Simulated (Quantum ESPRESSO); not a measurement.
# Simulated XPS, UPS and emission spectra of RbNO3, part 6 of 11

What would valence photoemission of RbNO3 look like, and what sets its shape?

Quantum ESPRESSO 7.5; DFT, LDA, plane waves, ultrasoft GBRV pseudopotentials, scalar-relativistic (the session's first sound run).

So far. Step 5 (The base run: bands): The path shows an indirect gap of 2.89 eV (valence top at Γ, conduction bottom at T). The least direct gap is 3.05 eV. Step 6 (With PBEsol: self-consistent run): At this level the gap is 2.98 eV on the k-mesh of the self-consistent run, which can miss the band edges.

## 7. With PBEsol: levels for the DOS

Level of this step: DFT, PBEsol, plane waves, ultrasoft GBRV pseudopotentials, scalar-relativistic (Quantum ESPRESSO).

The levels for the density of states are solved on the fixed potential, without another SCF cycle.

Input file nscf.in:

```
&control
  calculation = 'nscf'
  prefix = 'pes'
  outdir = './tmp'
  pseudo_dir = './pp'
  verbosity = 'high'
/
&system
  ibrav = 0
  nat = 5
  ntyp = 3
  ecutwfc = 40.0
  ecutrho = 200.0
  occupations = 'smearing'
  nbnd = 30
  smearing = 'fd'
  degauss = 0.00147
/
&electrons
  conv_thr = 3e-08
  mixing_beta = 0.5
  electron_maxstep = 120
  diago_full_acc = .true.
/
ATOMIC_SPECIES
Rb 85.4678 rb_pbesol_v1.uspp.F.UPF
O 15.9990 o_pbesol_v1.2.uspp.F.UPF
N 14.0070 n_pbesol_v1.2.uspp.F.UPF
CELL_PARAMETERS angstrom
 3.080059955 1.778273444 3.086336419
 -3.080059955 1.778273444 3.086336419
 0.000000000 -3.556546888 3.086336419
ATOMIC_POSITIONS crystal
Rb 0.500000000 0.500000000 0.500000000
O 0.793427000 0.206573000 0.000000000
O 0.206573000 0.000000000 0.793427000
O 0.000000000 0.793427000 0.206573000
N 0.000000000 0.000000000 0.000000000
K_POINTS automatic
8 8 8 0 0 0
```

Run with:

```bash
$ OMP_NUM_THREADS=1 mpirun -n 4 pw.x -nk 4 -in nscf.in > nscf.out
```

Output:

```text
[banner, memory and clock lines left out]
Program PWSCF v.7.5 starts

          URL

     Atomic positions and unit cell read from directory:
     ./tmp/pes.save/

     Message from routine setup:
     using ibrav=0 with symmetry is DISCOURAGED, use correct ibrav instead

     G-vector sticks info

     bravais-lattice index     =            0
     lattice parameter (alat)  =       8.8987  a.u.
     unit-cell volume          =     684.4612 (a.u.)^3
     number of atoms/cell      =            5
     number of atomic types    =            3
     number of electrons       =        32.00
     number of Kohn-Sham states=           30
     kinetic-energy cutoff     =      40.0000  Ry
     charge density cutoff     =     200.0000  Ry
     Exchange-correlation= SLA  PW   PSX  PSC
                           (   1   4  10   8   0   0   0)

     celldm(1)=   8.898684  celldm(2)=   0.000000  celldm(3)=   0.000000
     celldm(4)=   0.000000  celldm(5)=   0.000000  celldm(6)=   0.000000

     crystal axes: (cart. coord. in units of alat)
               a(1) = (   0.654082   0.377634   0.655415 )
               a(2) = (  -0.654082   0.377634   0.655415 )
               a(3) = (   0.000000  -0.755269   0.655415 )

     reciprocal axes: (cart. coord. in units 2 pi/alat)
               b(1) = (  0.764430  0.441344  0.508584 )
               b(2) = ( -0.764430  0.441344  0.508584 )
               b(3) = (  0.000000 -0.882688  0.508584 )

     PseudoPot. # 1 for Rb read from file:
     ./pp/rb_pbesol_v1.uspp.F.UPF
     Pseudo is Ultrasoft + core correction, Zval =  9.0
     Generated by new atomic code, or converted to UPF format
     Using radial grid of  881 points,  6 beta functions with:
                l(1) =   0
                l(2) =   0
                l(3) =   1
                l(4) =   1
                l(5) =   2
                l(6) =   2
     Q(r) pseudized with  8 coefficients,  rinner =    1.900   1.900   1.900
                                                       1.900   1.900

     PseudoPot. # 2 for O  read from file:
     ./pp/o_pbesol_v1.2.uspp.F.UPF
     Pseudo is Ultrasoft + core correction, Zval =  6.0
     Generated by new atomic code, or converted to UPF format
     Using radial grid of  737 points,  5 beta functions with:
                l(1) =   0
                l(2) =   0
                l(3) =   1
                l(4) =   1
                l(5) =   2
     Q(r) pseudized with  8 coefficients,  rinner =    0.900   0.900   0.900
                                                       0.900   0.900

     PseudoPot. # 3 for N  read from file:
     ./pp/n_pbesol_v1.2.uspp.F.UPF
     Pseudo is Ultrasoft + core correction, Zval =  5.0
     Generated by new atomic code, or converted to UPF format
     Using radial grid of  729 points,  4 beta functions with:
                l(1) =   0
                l(2) =   0
                l(3) =   1
                l(4) =   1
     Q(r) pseudized with  8 coefficients,  rinner =    0.900   0.900   0.900

     atomic species   valence    mass     pseudopotential
     Rb                9.00    85.46780     Rb( 1.00)
     O                 6.00    15.99900     O ( 1.00)
     N                 5.00    14.00700     N ( 1.00)

      6 Sym. Ops. (no inversion) found

                                    s                        frac. trans.

      isym =  1     identity

 cryst.   s( 1) = (     1          0          0      )
                  (     0          1          0      )
                  (     0          0          1      )

 cart.    s( 1) = (  1.0000000 -0.0000000 -0.0000000 )
                  (  0.0000000  1.0000000 -0.0000000 )
                  (  0.0000000 -0.0000000  1.0000000 )

      isym =  2     180 deg rotation - cart. axis [1,0,0]

 cryst.   s( 2) = (     0         -1          0      )
                  (    -1          0          0      )
                  (     0          0         -1      )

 cart.    s( 2) = (  1.0000000  0.0000000  0.0000000 )
                  (  0.0000000 -1.0000000  0.0000000 )
                  (  0.0000000  0.0000000 -1.0000000 )

      isym =  3     120 deg rotation - cryst. axis [0,0,1]

 cryst.   s( 3) = (     0          1          0      )
                  (     0          0          1      )
                  (     1          0          0      )

 cart.    s( 3) = ( -0.5000000 -0.8660254 -0.0000000 )
                  (  0.8660254 -0.5000000 -0.0000000 )
                  (  0.0000000  0.0000000  1.0000000 )

      isym =  4     120 deg rotation - cryst. axis [0,0,-1]

 cryst.   s( 4) = (     0          0          1      )
                  (     1          0          0      )
                  (     0          1          0      )

 cart.    s( 4) = ( -0.5000000  0.8660254 -0.0000000 )
                  ( -0.8660254 -0.5000000 -0.0000000 )
                  ( -0.0000000  0.0000000  1.0000000 )

      isym =  5     180 deg rotation - cryst. axis [0,1,0]

 cryst.   s( 5) = (    -1          0          0      )
                  (     0          0         -1      )
                  (     0         -1          0      )

 cart.    s( 5) = ( -0.5000000 -0.8660254  0.0000000 )
                  ( -0.8660254  0.5000000  0.0000000 )
                  ( -0.0000000 -0.0000000 -1.0000000 )

      isym =  6     180 deg rotation - cryst. axis [1,1,0]

 cryst.   s( 6) = (     0          0         -1      )
                  (     0         -1          0      )
                  (    -1          0          0      )

 cart.    s( 6) = ( -0.5000000  0.8660254  0.0000000 )
                  (  0.8660254  0.5000000  0.0000000 )
                  (  0.0000000 -0.0000000 -1.0000000 )

   Cartesian axes

     site n.     atom                  positions (alat units)
         1        Rb     tau(   1) = (   0.0000000   0.0000000   0.9831225  )
         2        O      tau(   2) = (   0.3838507   0.3776345   0.6554150  )
         3        O      tau(   3) = (   0.1351157  -0.5212417   0.6554150  )
         4        O      tau(   4) = (  -0.5189664   0.1436072   0.6554150  )
         5        N      tau(   5) = (   0.0000000   0.0000000   0.0000000  )

   Crystallographic axes

     site n.     atom                  positions (cryst. coord.)
         1        Rb     tau(   1) = (  0.5000000  0.5000000  0.5000000  )
         2        O      tau(   2) = (  0.7934270  0.2065730  0.0000000  )
         3        O      tau(   3) = (  0.2065730  0.0000000  0.7934270  )
         4        O      tau(   4) = ( -0.0000000  0.7934270  0.2065730  )
         5        N      tau(   5) = (  0.0000000  0.0000000  0.0000000  )

     number of k points=    65  Fermi-Dirac smearing, width (Ry)=  0.0015
[...]
12.0325  13.1319  13.2119  13.6895  13.9737  15.8197

     occupation numbers
[...]
0.0000   0.0000   0.0000   0.0000   0.0000   0.0000

          k =-0.0956-0.0552 0.1271 (  2910 PWs)   bands (ev):

[...]
12.3710  13.3820  13.7529  14.5106  14.6832  15.2402

     occupation numbers
[...]
0.0000   0.0000   0.0000   0.0000   0.0000   0.0000

          k =-0.0956-0.1655 0.1907 (  2917 PWs)   bands (ev):

[...]
12.1642  13.4883  13.8561  14.1584  14.5726  15.5772

     occupation numbers
[...]
0.0000   0.0000   0.0000   0.0000   0.0000   0.0000

          k =-0.0956-0.2758 0.2543 (  2906 PWs)   bands (ev):

[...]
11.9974  13.3065  13.6971  13.9549  14.3101  15.7771

     occupation numbers
[...]
0.0000   0.0000   0.0000   0.0000   0.0000   0.0000

          k =-0.0956 0.4965-0.1907 (  2910 PWs)   bands (ev):

[...]
occupation numbers
[...]
k =-0.0956 0.3862-0.1271 (  2921 PWs)   bands (ev):

[...]
occupation numbers
[...]
k =-0.0956 0.2758-0.0636 (  2922 PWs)   bands (ev):

[...]
occupation numbers
[...]
k =-0.0956 0.1655 0.0000 (  2917 PWs)   bands (ev):

[...]
occupation numbers
[...]
k =-0.1911-0.1103 0.2543 (  2933 PWs)   bands (ev):

[...]
occupation numbers
[...]
k =-0.1911-0.2207 0.3179 (  2913 PWs)   bands (ev):

[...]
occupation numbers
[...]
k =-0.1911 0.5517-0.1271 (  2918 PWs)   bands (ev):

[...]
occupation numbers
[...]
k =-0.1911 0.4413-0.0636 (  2922 PWs)   bands (ev):

[...]
occupation numbers
[...]
k =-0.1911 0.3310 0.0000 (  2914 PWs)   bands (ev):

[...]
k =-0.2867-0.1655 0.3814 (  2916 PWs)   bands (ev):

[...]
k =-0.2867 0.6068-0.0636 (  2931 PWs)   bands (ev):

[...]
k =-0.2867 0.4965-0.0000 (  2930 PWs)   bands (ev):

[...]
k = 0.3822 0.2207-0.5086 (  2942 PWs)   bands (ev):

[...]
k = 0.0000 0.0000 0.1907 (  2903 PWs)   bands (ev):

[...]
k = 0.0000-0.1103 0.2543 (  2914 PWs)   bands (ev):

[...]
k = 0.0000-0.2207 0.3179 (  2912 PWs)   bands (ev):

[...]
k = 0.0000 0.5517-0.1271 (  2921 PWs)   bands (ev):

[...]
k = 0.0000 0.4413-0.0636 (  2928 PWs)   bands (ev):

[...]
k = 0.0000 0.3310 0.0000 (  2925 PWs)   bands (ev):

[...]
k = 0.0000 0.2207 0.0636 (  2922 PWs)   bands (ev):

[...]
k =-0.0956-0.0552 0.3179 (  2923 PWs)   bands (ev):

[...]
k =-0.0956-0.1655 0.3814 (  2926 PWs)   bands (ev):

[...]
k =-0.0956 0.6068-0.0636 (  2927 PWs)   bands (ev):

[...]
k =-0.0956 0.4965-0.0000 (  2931 PWs)   bands (ev):

[...]
k =-0.0956 0.3862 0.0636 (  2924 PWs)   bands (ev):

[...]
k =-0.0956 0.2758 0.1271 (  2919 PWs)   bands (ev):

[...]
k =-0.1911-0.1103 0.4450 (  2913 PWs)   bands (ev):

[...]
k =-0.1911 0.6620 0.0000 (  2920 PWs)   bands (ev):

[...]
k =-0.1911 0.5517 0.0636 (  2923 PWs)   bands (ev):

[...]
k =-0.1911 0.4413 0.1271 (  2922 PWs)   bands (ev):

[...]
k =-0.1911 0.3310 0.1907 (  2922 PWs)   bands (ev):

[...]
k = 0.4778 0.2758-0.4450 (  2923 PWs)   bands (ev):

[...]
k = 0.4778 0.1655-0.3814 (  2933 PWs)   bands (ev):

[...]
k = 0.4778 0.0552-0.3179 (  2930 PWs)   bands (ev):

[...]
k = 0.4778-0.0552-0.2543 (  2914 PWs)   bands (ev):

[...]
k = 0.3822 0.2207-0.3179 (  2931 PWs)   bands (ev):

[...]
k = 0.3822 0.1103-0.2543 (  2924 PWs)   bands (ev):

[...]
k = 0.2867 0.1655-0.1907 (  2926 PWs)   bands (ev):

[...]
k = 0.0000 0.0000 0.3814 (  2910 PWs)   bands (ev):

[...]
k = 0.0000-0.1103 0.4450 (  2926 PWs)   bands (ev):

[...]
k = 0.0000 0.6620 0.0000 (  2935 PWs)   bands (ev):

[...]
k = 0.0000 0.5517 0.0636 (  2937 PWs)   bands (ev):

[...]
k = 0.0000 0.4413 0.1271 (  2925 PWs)   bands (ev):

[...]
k =-0.0956-0.0552 0.5086 (  2929 PWs)   bands (ev):

[...]
k =-0.0956 0.7172 0.0636 (  2932 PWs)   bands (ev):

[...]
k =-0.0956 0.6068 0.1271 (  2930 PWs)   bands (ev):

[...]
k =-0.0956 0.4965 0.1907 (  2928 PWs)   bands (ev):

[...]
k = 0.5733 0.3310-0.3814 (  2932 PWs)   bands (ev):

[...]
k = 0.5733 0.2207-0.3179 (  2929 PWs)   bands (ev):

[...]
k = 0.5733 0.1103-0.2543 (  2928 PWs)   bands (ev):

[...]
occupation numbers
[...]
k = 0.4778 0.2758-0.2543 (  2930 PWs)   bands (ev):

[...]
occupation numbers
[...]
k = 0.0000 0.0000 0.5722 (  2940 PWs)   bands (ev):

[...]
occupation numbers
[...]
k = 0.0000 0.7724 0.1271 (  2944 PWs)   bands (ev):

[...]
occupation numbers
[...]
k = 0.0000 0.6620 0.1907 (  2941 PWs)   bands (ev):

[...]
12.3515  12.5333  12.9940  14.3511  14.5316  14.6695

     occupation numbers
[...]
0.0000   0.0000   0.0000   0.0000   0.0000   0.0000

          k = 0.6689 0.3862-0.3179 (  2954 PWs)   bands (ev):

[...]
12.0013  12.0362  12.8316  14.0388  14.6350  14.8510

     occupation numbers
[...]
0.0000   0.0000   0.0000   0.0000   0.0000   0.0000

          k = 0.6689 0.2758-0.2543 (  2938 PWs)   bands (ev):

[...]
11.9502  12.4083  13.0150  14.2794  14.5296  14.6409

     occupation numbers
[...]
1.0000   1.0000   1.0000   1.0000   1.0000   1.0000   1.0000   1.0000
     0.0000   0.0000   0.0000   0.0000   0.0000   0.0000   0.0000   0.0000
     0.0000   0.0000   0.0000   0.0000   0.0000   0.0000

          k = 0.0000 0.0000-0.7629 (  2964 PWs)   bands (ev):

   -24.0492 -23.6226 -18.6136 -18.6136  -8.6403  -7.9416  -7.9416  -7.2280
    -6.5082  -5.7294  -5.7294  -0.8949  -0.8949  -0.3008  -0.3008   0.9504
     4.0823   8.6750   9.1304   9.7810   9.7810  10.3430  11.2849  11.2849
    12.0186  12.0186  12.1412  13.8121  14.9151  14.9151

     occupation numbers
     1.0000   1.0000   1.0000   1.0000   1.0000   1.0000   1.0000   1.0000
     1.0000   1.0000   1.0000   1.0000   1.0000   1.0000   1.0000   1.0000
     0.0000   0.0000   0.0000   0.0000   0.0000   0.0000   0.0000   0.0000
     0.0000   0.0000   0.0000   0.0000   0.0000   0.0000

     the Fermi energy is     3.4223 ev
     (compare with:     3.4394 eV, computed in scf)

     XML data file, pseudopotentials, collected wavefunctions

                                        0.00s GPU  (     650 calls)
```

Run time: 19 s. Hardware: 4 MPI ranks of Arm Neoverse V1, shared host.

Numbers from this step:

```
Fermi energy : 3.422 eV
```

[end of part 6 of 11]

[Logs are printed without paths, hosts, clocks, repeated set-up lines and the standing remarks that a program may print on its own settings, such as how far it seeks lower states.]

[Hosts, paths, dates, database ids (printed as entryN), source tags and the programs' standing remarks are cut or masked in the printed files.]

[Maps of the electrostatic potential energy from the unnamed code leave out the sawtooth potential of an applied field or a dipole correction, so their vacuum need not be flat; work functions include it.]

[Peak lists hold at most the 14 tallest peaks of each spectrum; further lines can be left out.]
